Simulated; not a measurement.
Rows from a G0W0 calculation on K2CdSe2O6 (R-3m) (G0W0 on PBE, plane waves, PAW; PAW set soft_1; 2×2×2 mesh, 740 empty bands, screening to 50 eV, PAW set soft_1 files), in eV. Spin-orbit coupling is left out.

```
row                       k  band   start       Σx  Σc at the solution      Vxc
  A                       Γ    v1   5.338  -26.461               4.891  -20.691
  B                       Γ    c2  10.077  -10.664              -3.313  -15.172
  C                       Γ    c1   9.400   -9.931              -4.130  -15.036
  D  (0.000, 0.000, -0.500)    c2  10.158  -11.292              -3.187  -15.694
  E  (0.000, 0.000, -0.500)    v1   5.537  -24.605               3.738  -20.035
  F  (0.000, 0.000, -0.500)    c1  10.015  -11.822              -3.304  -16.260
```

**Question.** Work out each quasiparticle level and how far it moved.

The quasiparticle equation reads E = start + Σx + Σc(E) − Vxc.

```
row  E (eV)  shift (eV)
  A   4.458      −0.879
  B  11.273      +1.195
  C  10.375      +0.975
  D  11.373      +1.216
  E   4.706      −0.831
  F  11.150      +1.134
```

The gap over the computed points goes from 3.86 eV to 5.67 eV.

Limits: not at the basis limit; d shell near the gap, gap tends to lie low; no spin-orbit coupling; coarse k mesh.

Run time: 13 s on 1 × NVIDIA H100 80GB HBM3 (shared by up to 6 runs) with 2 threads of AMD EPYC 7R13 (Zen 3), shared host (G0W0, PBE, K2CdSe2O6, 11 atoms, k-mesh 2×2×2, cutoff 420 eV, 740 empty bands, screening cutoff 50 eV, contour deformation).

[Paths, hosts, dates, memory and timing lines, banners, echoed tables and standing remarks are left out of the program output.]

[Logs are printed without paths, hosts, clocks, repeated set-up lines and the standing remarks that a program may print on its own settings, such as how far it seeks lower states.]

[Runs of the session that timed out or met a known fault of the program may be left out.]

[Cells called generated may have been cut or substituted from an entry of the Crystallography Open Database or the Materials Project.]

[Hosts, paths, dates, database ids (printed as entryN), source tags and the programs' standing remarks are cut or masked in the printed files.]
